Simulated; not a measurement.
# BaTiO3 (Pm-3m): band gap by G0W0 on PBE

Wanted: the fundamental gap of BaTiO3 (Pm-3m) with a many-body correction, and what it costs.

Calculated with an electronic-structure code; PBE, then G0W0 on it, plane waves, PAW.

**What was measured.**

- Gap 3.2 eV: optical gap from first-derivative diffuse reflectance spectrum; UV-vis diffuse reflectance; powder (“Influence of Rapid Heat Treatment on the Photocatalytic Activity and Stability of Barium Titanates Against a Broad Range of Pollutants”, 2024, pmc:11596716).

- Gap 3.28 eV: optical gap from first-derivative diffuse reflectance spectrum; UV-vis diffuse reflectance; powder (commercial cubic reference powder, crystallite size 31.8 nm) (“Influence of Rapid Heat Treatment on the Photocatalytic Activity and Stability of Barium Titanates Against a Broad Range of Pollutants”, 2024, pmc:11596716).

Report form: the programs' logs are mostly left out.

## (1) Set-up

It takes space group Pm-3m (No. 221, cubic). Conventional cell: a = 4.006 Å, b = 4.006 Å, c = 4.006 Å, α = 90.00°, β = 90.00°, γ = 90.00°. Nearest to Ba lie 12 O at 2.83 Å. Nearest to Ti lie 6 O at 2.00 Å. Nearest to O lie 2 Ti at 2.00 Å and 4 Ba at 2.83 Å. Farther neighbours and most contacts between anions are not listed.

The cell and positions come from the Crystallography Open Database and are kept as given unless a step says otherwise. Spin-orbit coupling is left out unless a step names it. The default PAW set here is soft_1. Its files were made with PBE.

## (2) The PBE band structure

Levels along a band path, at the cheap level, show where the edges lie and whether the meshes to come will hold them.

This step: DFT, PBE, plane waves, PAW.

input.yaml

```yaml
crystal:
  lattice:
    - [4.006, 0.0, 0.0]
    - [0.0, 4.006, 0.0]
    - [0.0, 0.0, 4.006]
  atoms:
    - { symbol: Ba, position: [0.5, 0.5, 0.5] }
    - { symbol: Ti, position: [0.0, 0.0, 0.0] }
    - { symbol: O, position: [0.5, 0.0, 0.0] }
    - { symbol: O, position: [0.0, 0.5, 0.0] }
    - { symbol: O, position: [0.0, 0.0, 0.5] }
kpoints:
  mp_grid: { grid: [6, 6, 6] }
  band_path:
    path:
      - [[0.0, 0.0, 0.0], [0.0, 0.5, 0.0], [0.5, 0.5, 0.0], [0.0, 0.0, 0.0], [0.5, 0.5, 0.5], [0.0, 0.5, 0.0]]
      - [[0.5, 0.5, 0.5], [0.5, 0.5, 0.0]]
    npoints: 10
hamiltonian:
  xc: pbe
  pseudopotentials: { kind: paw, paw: { folder: "./paw" } }
scf:
  occupations: { method: fermi_dirac, width: 0.02 }
  n_extra_bands: 5
output:
  eigenvalues: true
  write_density: true
  write_potential: true
  elf: true
  volumetric_format: npy
```

Launch:

```bash
$ dft run input.yaml --threads 3 --pin off --max-ram 92160MiB --backend cuda --events-out ev --progress --plain --runs-dir out --devices 1 --max-vram 13GiB
```

The job ended after 17 s (1 × NVIDIA H100 80GB HBM3 (shared by 6 runs) with 3 threads of AMD EPYC 7R13 (Zen 3), shared host; peak memory 0.93 GiB; 3.1 s of CPU time).

Numbers from this step:

```yaml
filled_bands: 20
gap: 1.809 eV
valence_top_at: R
conduction_bottom_at: Γ
least_direct_gap: 1.912 eV
```

The gap is indirect, with the least direct gap 0.10 eV higher.

The electronic bands at the labelled points (eV, zero at the top of the highest nominally filled band):

```
    point  band 17  band 18  band 19  band 20  band 21  band 22  band 23  band 24
        Γ    -1.10    -0.10    -0.10    -0.10     1.81     1.81     1.81     3.95
  halfway    -1.51    -1.19    -0.43    -0.43     1.87     2.75     2.75     3.95
        X    -1.80    -1.80    -0.67    -0.67     1.94     3.52     3.52     3.96
  halfway    -1.33    -1.25    -1.07    -0.47     2.80     3.53     3.65     4.62
        M    -1.69    -0.83    -0.83    -0.05     3.54     3.54     3.96     4.80
  halfway    -1.45    -0.99    -0.91    -0.45     2.71     2.84     3.10     4.52
        Γ    -1.10    -0.10    -0.10    -0.10     1.81     1.81     1.81     3.95
  halfway    -2.29    -0.68    -0.68    -0.58     3.19     3.21     3.21     5.93
        R    -2.34     0.00     0.00     0.00     4.19     4.19     4.19     6.83
  halfway    -2.12    -0.87    -0.57    -0.48     3.30     3.74     3.75     5.88
        X    -1.80    -1.80    -0.67    -0.67     1.94     3.52     3.52     3.96
jump to R    -2.34     0.00     0.00     0.00     4.19     4.19     4.19     6.83
  halfway    -2.42    -0.50    -0.50    -0.02     3.84     3.84     4.07     6.22
        M    -1.69    -0.83    -0.83    -0.05     3.54     3.54     3.96     4.80
```

Valence density in the ac plane at fractional y = 0.000, with atoms of Ti and O within 0.2 Å of it. It is the smooth field of the valence electrons, not physical close to the nuclei.

Values in e/Å³, 14 rows by 14 columns, each cell a mean:
```
10  7  2  1  1  2  5  6  4  2  1  1  4  8
 5  3  1  0  1  1  2  3  2  1  0  0  2  4
 1  1  0  0  0  0  1  1  1  0  0  0  0  1
 1  1  0  0  0  0  0  0  0  0  0  0  0  1
 2  1  1  0  0  0  0  0  0  0  0  0  1  2
 5  3  1  0  0  0  0  0  0  0  0  1  2  4
 8  5  2  1  0  0  0  0  0  0  0  1  3  6
 7  4  1  0  0  0  0  0  0  0  0  1  2  5
 3  2  1  0  0  0  0  0  0  0  0  0  1  2
 1  1  0  0  0  0  0  0  0  0  0  0  1  1
 1  1  0  0  0  0  0  1  0  0  0  0  0  1
 3  2  1  0  0  1  1  2  1  1  0  0  1  2
 8  6  2  1  1  2  4  5  3  1  1  1  3  7
11  8  3  1  1  3  7  8  5  2  1  1  5 10
```
Columns run along a (4.0 Å), rows up along c (4.0 Å). Atoms in or near the plane, at fractional coordinates: Ti at (0.00, 0.00), O at (0.50, 0.00), O at (0.00, 0.50).

ELF in the ac plane at fractional y = 0.000, with atoms of Ti and O within 0.2 Å of it. It is the smooth field of the valence electrons, not physical close to the nuclei.

Values, 14 rows by 14 columns, each cell a mean:
```
0.69 0.75 0.56 0.20 0.57 0.80 0.66 0.55 0.74 0.79 0.35 0.27 0.70 0.73
0.74 0.68 0.34 0.13 0.50 0.77 0.80 0.79 0.81 0.74 0.29 0.15 0.50 0.70
0.33 0.24 0.10 0.08 0.27 0.55 0.72 0.74 0.67 0.49 0.16 0.07 0.15 0.27
0.37 0.34 0.24 0.13 0.11 0.23 0.41 0.45 0.35 0.19 0.09 0.16 0.29 0.35
0.79 0.79 0.67 0.40 0.10 0.05 0.07 0.09 0.06 0.06 0.19 0.49 0.74 0.79
0.67 0.77 0.79 0.61 0.19 0.05 0.03 0.02 0.03 0.06 0.35 0.67 0.81 0.74
0.35 0.64 0.81 0.69 0.27 0.06 0.01 0.00 0.02 0.09 0.45 0.74 0.79 0.55
0.52 0.71 0.80 0.66 0.24 0.05 0.02 0.01 0.03 0.07 0.41 0.72 0.80 0.66
0.79 0.80 0.72 0.47 0.12 0.05 0.05 0.06 0.05 0.05 0.23 0.55 0.77 0.80
0.58 0.56 0.42 0.22 0.08 0.12 0.24 0.27 0.19 0.10 0.11 0.27 0.50 0.57
0.24 0.18 0.10 0.08 0.22 0.47 0.66 0.69 0.61 0.40 0.13 0.08 0.13 0.20
0.63 0.52 0.21 0.10 0.42 0.72 0.80 0.81 0.79 0.67 0.24 0.10 0.34 0.56
0.73 0.75 0.52 0.18 0.56 0.80 0.71 0.64 0.77 0.79 0.34 0.24 0.68 0.75
0.60 0.73 0.63 0.24 0.58 0.79 0.52 0.35 0.67 0.79 0.37 0.33 0.74 0.69
```
Columns run along a (4.0 Å), rows up along c (4.0 Å). Atoms in or near the plane, at fractional coordinates: Ti at (0.00, 0.00), O at (0.50, 0.00), O at (0.00, 0.50).

## (3) The quasiparticle correction

G0W0 replaces the xc potential by the self-energy, built once from these orbitals. Only a window of levels is corrected, while the sums run over the empty bands that the input names.

This step: G0W0 on PBE, plane waves, PAW.

input.yaml, the sections that differ from step 2:

```yaml
kpoints:
  mp_grid: { grid: [4, 4, 4] }
scf:
  occupations: { method: fixed }
gw:
  n_empty_bands: 509
  ecut_chi: 230.0
  qp_bands: [v2, c2]
  qp_kpoints: band_edges
  screening: { model: contour_deformation }
# crystal, hamiltonian: as in step 2
# output: removed
```

Run time: 27 s. Hardware: 1 × NVIDIA H100 80GB HBM3 (shared by 6 runs) with 3 threads; peak memory 1.6 GiB.

Numbers from this step:

```
bands summed                                 : 529
RPA ε∞ on this mesh (eigenvalues)            : 6.989, 6.989, 6.989
plane waves in the screening matrix          : 485
q-points in the mesh                         : 64
G0W0 gap on the mesh                         : 3.199 eV
k of the valence top                         : -0.5, -0.5, -0.5
k of the conduction bottom                   : 0, 0, 0
starting gap on the mesh                     : 1.791 eV
Z at the valence top                         : 0.7018
Z at the conduction bottom                   : 0.7231
least direct G0W0 gap on the computed points : 3.323 eV
```

The gap on the mesh goes from 1.79 eV to 3.20 eV, a correction of +1.41 eV. Between the two edge states, bare exchange in place of the xc potential would open the gap by 12.73 eV, and correlation takes back 11.32 eV.

Limits: finite bands, cutoff and mesh; no spin-orbit coupling; coarse k mesh. v1 is the top filled band, c1 the lowest empty one. The levels before and after the correction (eV, zero at the valence-band top of each column):

```
           conduction bottom  valence top
Kohn-Sham               1.79         0.00
     G0W0               3.20         0.00
```

|  | level | occupation | energy (eV) |
| --- | --- | --- | --- |
| Kohn-Sham | Γ v2-v1 | 2 | -0.103 |
| Kohn-Sham | Γ c1-c2 | 0 | 1.791 |
| Kohn-Sham | (-0.5 -0.5 -0.5) v2-v1 | 2 | 0.000 |
| Kohn-Sham | (-0.5 -0.5 -0.5) c1-c2 | 0 | 4.176 |
| G0W0 | Γ v2-v1 | 2 | -0.124 |
| G0W0 | Γ c1-c2 | 0 | 3.199 |
| G0W0 | (-0.5 -0.5 -0.5) v2-v1 | 2 | 0.000 |
| G0W0 | (-0.5 -0.5 -0.5) c1-c2 | 0 | 5.600 |

The parts of the quasiparticle energy at the two band edges (eV; QP = start + Σx + Σc − Vxc):

```
 run               edge  start      Σx     Σc     Vxc     Z     QP
G0W0        valence top  10.24  -25.85   4.60  -20.77  0.70   9.76
G0W0  conduction bottom  12.03  -12.63  -6.72  -20.28  0.72  12.96
```

## (4) Spin-orbit coupling

Spin-orbit coupling can split or shift the edges; a non-collinear run measures by how much.

This step: DFT, PBE with spin-orbit coupling, plane waves, PAW.

input.yaml

```yaml
crystal:
  lattice:
    - [4.006, 0.0, 0.0]
    - [0.0, 4.006, 0.0]
    - [0.0, 0.0, 4.006]
  atoms:
    - { symbol: Ba, position: [0.5, 0.5, 0.5] }
    - { symbol: Ti, position: [0.0, 0.0, 0.0] }
    - { symbol: O, position: [0.5, 0.0, 0.0] }
    - { symbol: O, position: [0.0, 0.5, 0.0] }
    - { symbol: O, position: [0.0, 0.0, 0.5] }
kpoints:
  mp_grid: { grid: [6, 6, 6] }
  band_path:
    path: [[0.0, 0.0, 0.0], [0.0, 0.5, 0.0], [0.5, 0.5, 0.0], [0.5, 0.5, 0.5]]
    npoints: 1
hamiltonian:
  xc: pbe
  pseudopotentials: { kind: paw_fr, paw: { folder: "./paw" } }
scf:
  occupations: { method: fixed }
  n_extra_bands: 10
magnetization:
  noncollinear: true
  spin_orbit: true
output:
  eigenvalues: true
```

The job ended after 14 s (1 × NVIDIA H100 80GB HBM3 (shared by 6 runs) with 3 threads; peak memory 1 GiB; 5.7 s of CPU time).

Numbers from this step:

| Property | Result |
| --- | --- |
| gap | 1.793 eV |
| valence top at | R |
| conduction bottom at | Γ |
| least direct gap | 1.854 eV |

The gap stands −0.02 eV against PBE.

With spin-orbit coupling the PBE gap goes from 1.809 eV to 1.793 eV, a change of −0.016 eV, read at the same corners and edge points and on the mesh. Added to the G0W0 gap, 3.199 eV, it gives 3.183 eV.

## (5) What came out

| Quantity | Value |
| --- | --- |
| PBE gap | 1.81 eV, indirect |
| G0W0 gap on the mesh | 3.20 eV, from k = (-0.500, -0.500, -0.500) to k = Γ |
| with the spin-orbit change | 3.18 eV |
| GW settings | 4×4×4 mesh, 509 empty bands, screening to 230 eV |
| known limits | not at the basis limit; coarse k mesh |

In words: The correction moves the gap on the mesh from 1.79 eV to 3.20 eV (+1.41 eV): the valence edge shifts by −0.48 eV and the conduction edge by +0.93 eV on the run's own scale. Z is 0.70 and 0.72 at the edges, as usual for well-defined quasiparticles. Bands and cutoff are finite, so the gap is not at the basis limit. The miss can reach some tenths of an eV and take either sign; the mesh is an error of its own. Against experiment, by G0W0@PBE with the spin-orbit change: the gap of 3.18 eV lies −0.02 eV from the measured 3.2 eV (optical, 2024); the gap of 3.18 eV lies −0.10 eV from the measured 3.28 eV (optical, 2024). An exciton line or allowed optical edge lies below the quasiparticle gap by the binding energy; a forbidden edge can push the onset above it. The calculation has static nuclei and no excitons; a measured gap holds zero-point and thermal motion, which mostly lowers it. The 4×4×4 mesh is coarse for this cell (its supercell is 16 Å along the shortest edge). The RPA ε∞ on it, from the PBE start, is 6.99; such meshes misread the long-range screening, most where the gap is narrow. This is the ideal cubic cell; many perovskites, halides above all, are cubic only on average, and local tilts or off-centring can widen the gap.

[Paths, hosts, dates, memory and timing lines, banners, echoed tables and standing remarks are left out of the program output.]

[Logs are printed without paths, hosts, clocks, repeated set-up lines and the standing remarks that a program may print on its own settings, such as how far it seeks lower states.]

[Runs of the session that timed out or met a known fault of the program may be left out.]

[Cells called generated may have been cut or substituted from an entry of the Crystallography Open Database or the Materials Project.]

[Hosts, paths, dates, database ids (printed as entryN), source tags and the programs' standing remarks are cut or masked in the printed files.]
